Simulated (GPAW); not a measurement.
# Pd L₃-edge XANES of Pd (Palladium, Fm-3m)

What does one-electron theory with a core hole give for the Pd L₃ edge of Pd (Palladium, Fm-3m)?

Calculated with GPAW 26.7.0; X-ray absorption from dipole matrix elements to empty bands, plane-wave PAW LDA.

This is a report of a sequence of runs, with most program output left out.

**1. The structure**

The structure is cubic, space group Fm-3m (No. 225). The conventional cell has a = 3.893 Å, b = 3.893 Å, c = 3.893 Å, α = 90.00°, β = 90.00°, γ = 90.00°. Nearest to Pd lie 12 Pd at 2.75 Å.

**2. Ground state of the crystal**

The ground state comes first: it tells whether the system has a gap, which decides how the excited electron is treated.

Input file scf.py:

```python
import numpy as np
from ase import Atoms
from ase.parallel import parprint, paropen
from gpaw import GPAW, PW, FermiDirac, Mixer, MixerDif, setup_paths
from gpaw.test import gen
setup_paths.insert(0, '.')
gen('Pd', name='nch2p', xcname='LDA', corehole=(2, 1, 0), write_xml=True)
from gpaw.mpi import world
world.barrier()

atoms = Atoms('Pd',
    cell=[[0, 1.9465, 1.9465],
     [1.9465, 0, 1.9465],
     [1.9465, 1.9465, 0]],
    scaled_positions=[[0, 0, 0]],
    pbc=True)
atoms.calc = calc = GPAW(legacy_gpaw=True, mode=PW(430), xc='LDA', setups={0: 'nch2p'},
    kpts={'size': (11, 11, 11), 'gamma': True}, occupations=FermiDirac(0.05),
    charge=0, mixer=Mixer(0.1, 5, 50), maxiter=150,
    convergence={'density': 0.0001}, txt='scf.txt')
energy = atoms.get_potential_energy() + calc.get_reference_energy()
ef = calc.get_fermi_level()
out = dict(energy=energy, fermi=ef, forces=atoms.get_forces().tolist())
parprint(f'all-electron energy {energy:.4f} eV, Fermi level {ef:.4f} eV')
ev = np.array([[calc.get_eigenvalues(k, s) for k in range(len(calc.get_ibz_k_points()))] for s in range(calc.get_number_of_spins())])
out['homo'], out['lumo'], out['counts'] = ev[ev < ef].max(), ev[ev > ef].min(), sorted(set((ev < ef).sum((0, 2)).tolist()))
out['filled'] = (ev[:, 0] < ef).sum(1).tolist()
import json
with paropen('out.json', 'w') as f:
    json.dump(out, f)
```

Started as:

```
$ OMP_NUM_THREADS=1 mpirun -n 4 gpaw python scf.py
```

It took 10 s on 4 MPI ranks of Arm Neoverse N1, shared host; peak memory 0.15 GiB; 40 s of CPU time.

The mesh shows no gap, so the system is treated as a metal and the core electron is put at the Fermi level (neutral cell).

**3. Spectrum without a core hole, Pd atom 1**

This cheap baseline ignores the attraction of the hole: it shows the absorber's empty states as they are in the ground state. The data set with a hole of occupation 0 only carries the core orbital.

The absorber has 12 Pd at 2.75 Å (cuboctahedral, site symmetry m-3m).

Input file xas.py:

```python
import numpy as np
from ase import Atoms
from ase.parallel import parprint, paropen
from gpaw import GPAW, PW, FermiDirac, Mixer, MixerDif, setup_paths
from gpaw.test import gen
setup_paths.insert(0, '.')
gen('Pd', name='nch2p', xcname='LDA', corehole=(2, 1, 0), write_xml=True)
from gpaw.mpi import world
world.barrier()

atoms = Atoms('Pd',
    cell=[[0, 1.9465, 1.9465],
     [1.9465, 0, 1.9465],
     [1.9465, 1.9465, 0]],
    scaled_positions=[[0, 0, 0]],
    pbc=True)
atoms.calc = calc = GPAW(legacy_gpaw=True, mode=PW(430), xc='LDA', setups={0: 'nch2p'},
    kpts={'size': (15, 15, 15), 'gamma': True}, occupations=FermiDirac(0.1),
    charge=0, mixer=Mixer(0.1, 5, 50), maxiter=150,
    convergence={'density': 0.0001}, txt='scf.txt')
energy = atoms.get_potential_energy() + calc.get_reference_energy()
ef = calc.get_fermi_level()
out = dict(energy=energy, fermi=ef, forces=atoms.get_forces().tolist())
parprint(f'all-electron energy {energy:.4f} eV, Fermi level {ef:.4f} eV')
ev = np.array([[calc.get_eigenvalues(k, s) for k in range(len(calc.get_ibz_k_points()))] for s in range(calc.get_number_of_spins())])
out['homo'], out['lumo'], out['counts'] = ev[ev < ef].max(), ev[ev > ef].min(), sorted(set((ev < ef).sum((0, 2)).tolist()))
out['filled'] = (ev[:, 0] < ef).sum(1).tolist()

from ase.units import Ha
from gpaw.xas import dipole_matrix_elements
nb = int(calc.get_number_of_electrons() / 2) + 17
top = nb
nscf = calc.fixed_density(kpts={'size': (11, 11, 11), 'gamma': True},
    convergence={'eigenstates': 1.0}, txt='nscf.txt')
nscf.diagonalize_full_hamiltonian(nbands=nb)
cell = atoms.cell.array
ops = [cell.T @ U.T @ np.linalg.inv(cell.T) for U in nscf.wfs.kd.symmetry.op_scc]
E = np.arange(-25, 34, 0.1)
fwhm = np.interp(E, [4, 25], [2.25, 3.5])
Y, X, zero, highest = 0, 0, 1e9, 1e9
for spin in range(nscf.get_number_of_spins()):
    wfs = nscf.wfs
    A = dipole_matrix_elements(wfs.setups[0])
    eps = np.zeros((wfs.kd.nibzkpts, nb))
    d = np.zeros((3, A.shape[1], wfs.kd.nibzkpts, nb), complex)
    for kpt in wfs.kpt_u:
        if kpt.s == spin and 0 in kpt.P_ani:
            eps[kpt.k] = kpt.eps_n * Ha
            d[:, :, kpt.k] = (kpt.weight * wfs.nspins / 2) ** 0.5 * np.inner(A, kpt.P_ani[0])
    world.sum(eps)
    world.sum(d)
    T = np.einsum('amkn,bmkn->abkn', d, d.conj()).real
    T = sum(np.einsum('ai,ijkn,bj->abkn', R, T, R) for R in ops) / len(ops)
    empty = eps > ef
    zero, highest = min(zero, eps[empty].min()), min(highest, eps[:, top - 1].min())
    lines = [(eps, T, empty)] if spin == 0 else lines + [(eps, T, empty)]
for eps, T, empty in lines:
    f = np.einsum('aakn->akn', T).reshape(3, -1)
    x = eps.ravel() - zero
    w = np.interp(x, E, fwhm) / 2.35482
    g = np.exp(-0.5 * ((E[:, None] - x) / w) ** 2) / (w * (2 * np.pi) ** 0.5)
    Y = Y + (f * empty.ravel()) @ g.T
    X = X + (f * ~empty.ravel()) @ g.T
out.update(E=E.round(2).tolist(), xas=Y.tolist(), xes=X.tolist(), zero=zero, valid=highest - zero, nk=len(eps), nb=nb)
for i in range(0, len(E), 10):
    parprint(f'{E[i]:7.2f}', *(f'{v:10.3e}' for v in Y[:, i]))
import json
with paropen('out.json', 'w') as f:
    json.dump(out, f)
```

Started as:

```
$ OMP_NUM_THREADS=1 mpirun -n 4 gpaw python xas.py
```

It took 15 s on 4 MPI ranks; peak memory 0.17 GiB; 61 s of CPU time.

The Pd L₃ spectrum, Pd atom 1, no core hole (energy from the lowest empty level; intensity scaled to a mean of 1 over the first 20 eV):

```
E (eV)  intensity
 -2.00       0.15
 -1.25       0.62
 -0.50       1.44
  0.25       1.97
  1.00       1.80
  1.75       1.37
  2.50       1.08
  3.25       0.95
  4.00       0.84
  4.75       0.72
  5.50       0.65
  6.25       0.67
  7.00       0.76
  7.75       0.85
  8.50       0.86
  9.25       0.83
 10.00       0.87
 10.75       0.97
 11.50       1.06
 12.25       1.11
 13.00       1.12
 13.75       1.12
 14.50       1.12
 15.25       1.11
 16.00       1.08
 16.75       1.02
 17.50       0.91
 18.25       0.81
 19.00       0.76
 19.75       0.80
 20.50       0.90
 21.25       0.98
 22.00       0.96
 22.75       0.86
 23.50       0.73
 24.25       0.66
 25.00       0.70
 25.75       0.84
 26.50       1.02
 27.25       1.18
 28.00       1.27
 28.75       1.28
 29.50       1.21
 30.25       1.09
 31.00       0.94
 31.75       0.81
```

Main maxima below 30 eV (height): 0.4 eV (1.99), 14.4 eV (1.12), 21.6 eV (0.98) and 28.4 eV (1.28). At an L edge the dipole rule selects empty d (and weakly s) states on the absorber, and the strong line at the onset measures the empty part of its d band.

The same matrix elements for filled bands give the Pd L₃ emission of Pd atom 1 (ground-state approximation; energy from the lowest empty level, largest value 1):

```
E (eV)  emission
-24.00      0.00
-23.25      0.00
-22.50      0.00
-21.75      0.00
-21.00      0.00
-20.25      0.00
-19.50      0.00
-18.75      0.00
-18.00      0.00
-17.25      0.00
-16.50      0.00
-15.75      0.00
-15.00      0.00
-14.25      0.00
-13.50      0.00
-12.75      0.00
-12.00      0.00
-11.25      0.00
-10.50      0.00
 -9.75      0.00
 -9.00      0.00
 -8.25      0.00
 -7.50      0.01
 -6.75      0.04
 -6.00      0.14
 -5.25      0.34
 -4.50      0.56
 -3.75      0.75
 -3.00      0.90
 -2.25      0.99
 -1.50      0.99
 -0.75      0.88
  0.00      0.61
  0.75      0.28
  1.50      0.08
  2.25      0.01
  3.00      0.00
```

Emission maxima: -1.8 eV (1.00).

**4. Supercell without a hole, the energy reference**

The photon energy needs a difference of total energies, so the cell and mesh of the coming hole run are first run without a hole.

Edit scf.py of step 2 so:

```diff
@@ -10,10 +10,25 @@
 
-atoms = Atoms('Pd',
-    cell=[[0, 1.9465, 1.9465],
-     [1.9465, 0, 1.9465],
-     [1.9465, 1.9465, 0]],
-    scaled_positions=[[0, 0, 0]],
+atoms = Atoms('Pd16',
+    cell=[[3.893, -3.893, -3.893],
+     [3.893, 3.893, 3.893],
+     [3.893, -3.893, 3.893]],
+    scaled_positions=[[0, 0, 0],
+     [0, 0.25, 0.25],
+     [0.25, 0, 0.25],
+     [0.25, 0.75, 0],
+     [0, 0.5, 0.5],
+     [0.5, 0.5, 0],
+     [0.25, 0.25, 0.5],
+     [0, 0.75, 0.75],
+     [0.75, 0.25, 0],
+     [0.5, 0, 0.5],
+     [0.5, 0.75, 0.25],
+     [0.25, 0.5, 0.75],
+     [0.75, 0.5, 0.25],
+     [0.5, 0.25, 0.75],
+     [0.75, 0, 0.75],
+     [0.75, 0.75, 0.5]],
     pbc=True)
 atoms.calc = calc = GPAW(legacy_gpaw=True, mode=PW(430), xc='LDA', setups={0: 'nch2p'},
-    kpts={'size': (11, 11, 11), 'gamma': True}, occupations=FermiDirac(0.05),
+    kpts={'size': (5, 5, 5), 'gamma': True}, occupations=FermiDirac(0.1),
     charge=0, mixer=Mixer(0.1, 5, 50), maxiter=150,
```

Started as:

```
$ OMP_NUM_THREADS=1 mpirun -n 4 gpaw python scf.py
```

Run time: 3.2 min. Hardware: 4 MPI ranks; peak memory 0.31 GiB; 13 min of CPU time.

Reference energy: -2193652.312 eV with the cores included.

**5. Spectrum with XCH, Pd atom 1**

The holes are 6.7 Å apart. In GPAW the data set carries the hole's charge, so charge=0 means a charged cell and charge=-1 a neutral one. The excited electron is kept in the cell, where it fills the lowest empty states and screens the hole. After the field has converged, empty bands are computed with the density fixed and the dipole matrix elements are summed.

Edit xas.py of step 3 so:

```diff
@@ -6,3 +6,3 @@
 setup_paths.insert(0, '.')
-gen('Pd', name='nch2p', xcname='LDA', corehole=(2, 1, 0), write_xml=True)
+gen('Pd', name='fch2p', xcname='LDA', corehole=(2, 1, 1), write_xml=True)
 from gpaw.mpi import world
@@ -10,11 +10,26 @@
 
-atoms = Atoms('Pd',
-    cell=[[0, 1.9465, 1.9465],
-     [1.9465, 0, 1.9465],
-     [1.9465, 1.9465, 0]],
-    scaled_positions=[[0, 0, 0]],
+atoms = Atoms('Pd16',
+    cell=[[3.893, -3.893, -3.893],
+     [3.893, 3.893, 3.893],
+     [3.893, -3.893, 3.893]],
+    scaled_positions=[[0, 0, 0],
+     [0, 0.25, 0.25],
+     [0.25, 0, 0.25],
+     [0.25, 0.75, 0],
+     [0, 0.5, 0.5],
+     [0.5, 0.5, 0],
+     [0.25, 0.25, 0.5],
+     [0, 0.75, 0.75],
+     [0.75, 0.25, 0],
+     [0.5, 0, 0.5],
+     [0.5, 0.75, 0.25],
+     [0.25, 0.5, 0.75],
+     [0.75, 0.5, 0.25],
+     [0.5, 0.25, 0.75],
+     [0.75, 0, 0.75],
+     [0.75, 0.75, 0.5]],
     pbc=True)
-atoms.calc = calc = GPAW(legacy_gpaw=True, mode=PW(430), xc='LDA', setups={0: 'nch2p'},
-    kpts={'size': (15, 15, 15), 'gamma': True}, occupations=FermiDirac(0.1),
-    charge=0, mixer=Mixer(0.1, 5, 50), maxiter=150,
+atoms.calc = calc = GPAW(legacy_gpaw=True, mode=PW(430), xc='LDA', setups={0: 'fch2p'},
+    kpts={'size': (5, 5, 5), 'gamma': True}, occupations=FermiDirac(0.1),
+    charge=-1, mixer=Mixer(0.1, 5, 50), maxiter=150,
     convergence={'density': 0.0001}, txt='scf.txt')
@@ -30,10 +45,9 @@
 from gpaw.xas import dipole_matrix_elements
-nb = int(calc.get_number_of_electrons() / 2) + 17
-top = nb
-nscf = calc.fixed_density(kpts={'size': (11, 11, 11), 'gamma': True},
-    convergence={'eigenstates': 1.0}, txt='nscf.txt')
-nscf.diagonalize_full_hamiltonian(nbands=nb)
+nb = int(calc.get_number_of_electrons() / 2) + 223
+top, nb = nb, nb + 8 + nb // 12
+nscf = calc.fixed_density(kpts={'size': (5, 5, 5), 'gamma': True}, nbands=nb,
+    convergence={'bands': top, 'eigenstates': 1e-5}, maxiter=60, txt='nscf.txt')
 cell = atoms.cell.array
 ops = [cell.T @ U.T @ np.linalg.inv(cell.T) for U in nscf.wfs.kd.symmetry.op_scc]
-E = np.arange(-25, 34, 0.1)
+E = np.arange(-6, 34, 0.1)
 fwhm = np.interp(E, [4, 25], [2.25, 3.5])
```

Started as:

```
$ OMP_NUM_THREADS=1 mpirun -n 4 gpaw python xas.py
```

Run time: 11 min. Hardware: 4 MPI ranks; peak memory 0.49 GiB.

The Pd L₃ spectrum, Pd atom 1, excited-electron core hole (neutral cell) (energy from the lowest empty level; intensity scaled to a mean of 1 over the first 20 eV):

```
E (eV)  intensity
  -2.0       0.04
  -1.5       0.12
  -1.0       0.26
  -0.5       0.45
   0.0       0.63
   0.5       0.75
   1.0       0.80
   1.5       0.80
   2.0       0.79
   2.5       0.78
   3.0       0.77
   3.5       0.75
   4.0       0.73
   4.5       0.70
   5.0       0.67
   5.5       0.67
   6.0       0.71
   6.5       0.78
   7.0       0.86
   7.5       0.92
   8.0       0.94
   8.5       0.93
   9.0       0.94
   9.5       0.98
  10.0       1.05
  10.5       1.14
  11.0       1.23
  11.5       1.30
  12.0       1.33
  12.5       1.34
  13.0       1.33
  13.5       1.33
  14.0       1.33
  14.5       1.33
  15.0       1.32
  15.5       1.29
  16.0       1.25
  16.5       1.20
  17.0       1.14
  17.5       1.07
  18.0       0.99
  18.5       0.94
  19.0       0.93
  19.5       0.97
  20.0       1.04
  20.5       1.13
  21.0       1.19
  21.5       1.20
  22.0       1.15
  22.5       1.06
  23.0       0.96
  23.5       0.87
  24.0       0.82
  24.5       0.83
  25.0       0.90
  25.5       1.02
  26.0       1.17
  26.5       1.32
  27.0       1.44
  27.5       1.52
  28.0       1.55
  28.5       1.54
  29.0       1.48
  29.5       1.40
  30.0       1.29
  30.5       1.18
  31.0       1.07
  31.5       0.97
  32.0       0.90
```

Main maxima below 30 eV (height): 1.4 eV (0.80), 12.4 eV (1.34), 21.4 eV (1.20) and 28.0 eV (1.55). At an L edge the dipole rule selects empty d (and weakly s) states on the absorber, and this run shows no strong white line at the onset; the kept electron can fill the absorber's last d holes, so the method may weaken a line that a measurement shows.

**6. With and without the hole**

Both curves are counted from their own zero, so only the shift of weight within the empty states shows.

```
E (eV)  no hole   XCH
  -2.0     0.15  0.04
  -1.0     0.87  0.26
   0.0     1.87  0.63
   1.0     1.80  0.80
   2.0     1.25  0.79
   3.0     0.98  0.77
   4.0     0.84  0.73
   5.0     0.69  0.67
   6.0     0.65  0.71
   7.0     0.76  0.86
   8.0     0.87  0.94
   9.0     0.84  0.94
  10.0     0.87  1.05
  11.0     1.00  1.23
  12.0     1.10  1.33
  13.0     1.12  1.33
  14.0     1.12  1.33
  15.0     1.12  1.32
  16.0     1.08  1.25
  17.0     0.99  1.14
  18.0     0.84  0.99
  19.0     0.76  0.93
  20.0     0.83  1.04
  21.0     0.96  1.19
  22.0     0.96  1.15
  23.0     0.81  0.96
  24.0     0.67  0.82
  25.0     0.70  0.90
  26.0     0.90  1.17
  27.0     1.13  1.44
  28.0     1.27  1.55
  29.0     1.27  1.48
  30.0     1.14  1.29
  31.0     0.94  1.07
  32.0     0.77  0.90
```

With each curve scaled to its own mean, the area from −2 to 6 eV with the hole is 5.0 against 8.7, and the centre of weight from −1 to 20 eV moves by +1.9 eV (first and strongest maxima below 20 eV: 0.4 eV (1.99) and 14.4 eV (1.12) without the hole, 1.4 eV (0.80) and 12.4 eV (1.34) with it): the near-edge weight falls against the higher-lying part.

**7. Outcome**

| Property | Result |
| --- | --- |
| absorber and edge | Pd L₃, atom 1 of the ground-state input (counted from 1) |
| surroundings | 12 Pd at 2.75 Å (cuboctahedral, site symmetry m-3m) |
| highest intensity below 24 eV | 12.4 eV above the zero, height 1.34 |

The Pd L₃ edge of atom 1, with 12 Pd at 2.75 Å (cuboctahedral, site symmetry m-3m), has its highest intensity of the first 24 eV at 12.4 eV above the zero, 1.3 times the mean level of the first 20 eV (Gaussian full width 2.25 eV up to 4 eV, rising linearly to 3.5 eV at 25 eV). With each curve scaled to its own mean, the area from −2 to 6 eV with the hole is 5.0 against 8.7, and the centre of weight from −1 to 20 eV moves by +1.9 eV (first and strongest maxima below 20 eV: 0.4 eV (1.99) and 14.4 eV (1.12) without the hole, 1.4 eV (0.80) and 12.4 eV (1.34) with it): the near-edge weight falls against the higher-lying part. Only the L₃ part is meant: spin–orbit coupling of the core level isn't computed and the L₂ copy isn't added. The script folds with a Gaussian, whereas the core hole's own line is a Lorentzian, so the onset is too steep and the first peak too high. Lifetime broadening is put in by hand, and intensities beyond about 20 eV depend on it and on the partial waves. The structure is a published determination, not relaxed.

[Logs are printed without paths, hosts, clocks, repeated set-up lines and the standing remarks that a program may print on its own settings, such as how far it seeks lower states.]

[Hosts, paths, dates, database ids (printed as entryN), source tags and the programs' standing remarks are cut or masked in the printed files.]

[Lists of maxima count a maximum above −3 eV only where it reaches 4 % of the highest in the window and stands out from its surroundings by 2 % of it (1.5 % where it reaches 55 %); shoulders and weaker maxima are passed over, and of the rest the first, up to two pre-edge ones and the few strongest are named.]
